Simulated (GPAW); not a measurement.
A computed O K-edge spectrum of one site in a crystal of Ba, Ir and O, with its zero at a photon energy of about 524.6 eV (raw 533.4 eV, less 8.8 eV of added terms; LDA puts this hole about 4 eV below PBE, itself good to a few eV). Method: GPAW, LDA, excited-electron core hole (neutral cell) in a small cell, dipole transitions, broadening that rises with energy, without spin-orbit coupling.

Energy from the lowest empty level; intensity scaled to a mean of 1 over the first 20 eV:

| E (eV) | intensity |
| --- | --- |
| -2.0 | 0.00 |
| -1.4 | 0.00 |
| -0.8 | 0.01 |
| -0.2 | 0.25 |
| 0.4 | 0.84 |
| 1.0 | 1.00 |
| 1.6 | 0.80 |
| 2.2 | 0.66 |
| 2.8 | 0.83 |
| 3.4 | 1.23 |
| 4.0 | 1.78 |
| 4.6 | 1.63 |
| 5.2 | 1.72 |
| 5.8 | 1.82 |
| 6.4 | 1.38 |
| 7.0 | 0.77 |
| 7.6 | 0.57 |
| 8.2 | 0.82 |
| 8.8 | 1.18 |
| 9.4 | 1.36 |
| 10.0 | 1.28 |
| 10.6 | 1.13 |
| 11.2 | 1.13 |
| 11.8 | 1.14 |
| 12.4 | 1.07 |
| 13.0 | 0.96 |
| 13.6 | 0.85 |
| 14.2 | 0.79 |
| 14.8 | 0.80 |
| 15.4 | 0.83 |
| 16.0 | 0.85 |
| 16.6 | 0.84 |
| 17.2 | 0.80 |
| 17.8 | 0.71 |
| 18.4 | 0.60 |
| 19.0 | 0.50 |
| 19.6 | 0.45 |
| 20.2 | 0.44 |
| 20.8 | 0.46 |
| 21.4 | 0.47 |
| 22.0 | 0.47 |
| 22.6 | 0.48 |
| 23.2 | 0.49 |
| 23.8 | 0.51 |
| 24.4 | 0.54 |
| 25.0 | 0.58 |
| 25.6 | 0.64 |
| 26.2 | 0.72 |
| 26.8 | 0.82 |
| 27.4 | 0.93 |
| 28.0 | 1.03 |
| 28.6 | 1.10 |
| 29.2 | 1.15 |
| 29.8 | 1.17 |
| 30.4 | 1.16 |
| 31.0 | 1.14 |
| 31.6 | 1.10 |

Which coordination does this site have?

A K edge sees empty p states; the first features are O p mixed into the empty d states of the Ir neighbours, and the broad ones above probably into the cations' higher empty bands. It is atom 3 of BaIrO3 (Pm-3m), with 2 Ir at 2.05 Å (linear, site symmetry 4/mmm). Its main maxima below 24 eV lie at 0.8 eV (1.04), 4.1 eV (1.80), 5.6 eV (1.84), 9.5 eV (1.36), 11.6 eV (1.14) and 16.2 eV (0.85). A near-edge spectrum doesn't fix the structure by itself; it is matched against candidates. The primitive cell holds an odd number of electrons, so a spin-paired run has to come out metallic; that is right for a metal, but some such compounds are magnetic or distorted insulators. The holes are only 5.8 Å apart, so the shape is probably not converged with cell size; no larger cell was run here. The mesh is coarse (0.26 Å⁻¹ between points), so small maxima may be mesh ripples. The structure is a published determination, not relaxed.

What the underlying runs cost (GPAW, LDA, BaIrO3, cutoff 500 eV), all on 4 MPI ranks of AMD EPYC 7R32 (Zen 2), shared host:

| run | atoms | k-mesh | spectrum's k-mesh | empty bands | core hole | wall time |
| --- | --- | --- | --- | --- | --- | --- |
| SCF | 5 | 6×6×6 | – | – | – | 14 s |
| core-level spectrum | 10 | 5×5×5 | 6×6×6 | 95 | XCH | 71 s |

[Hosts, paths, dates, database ids (printed as entryN), source tags and the programs' standing remarks are cut or masked in the printed files.]

[Lists of maxima count a maximum above −3 eV only where it reaches 4 % of the highest in the window and stands out from its surroundings by 2 % of it (1.5 % where it reaches 55 %); shoulders and weaker maxima are passed over, and of the rest the first, up to two pre-edge ones and the few strongest are named.]

[This study's Quantum ESPRESSO runs used version 7.5.]
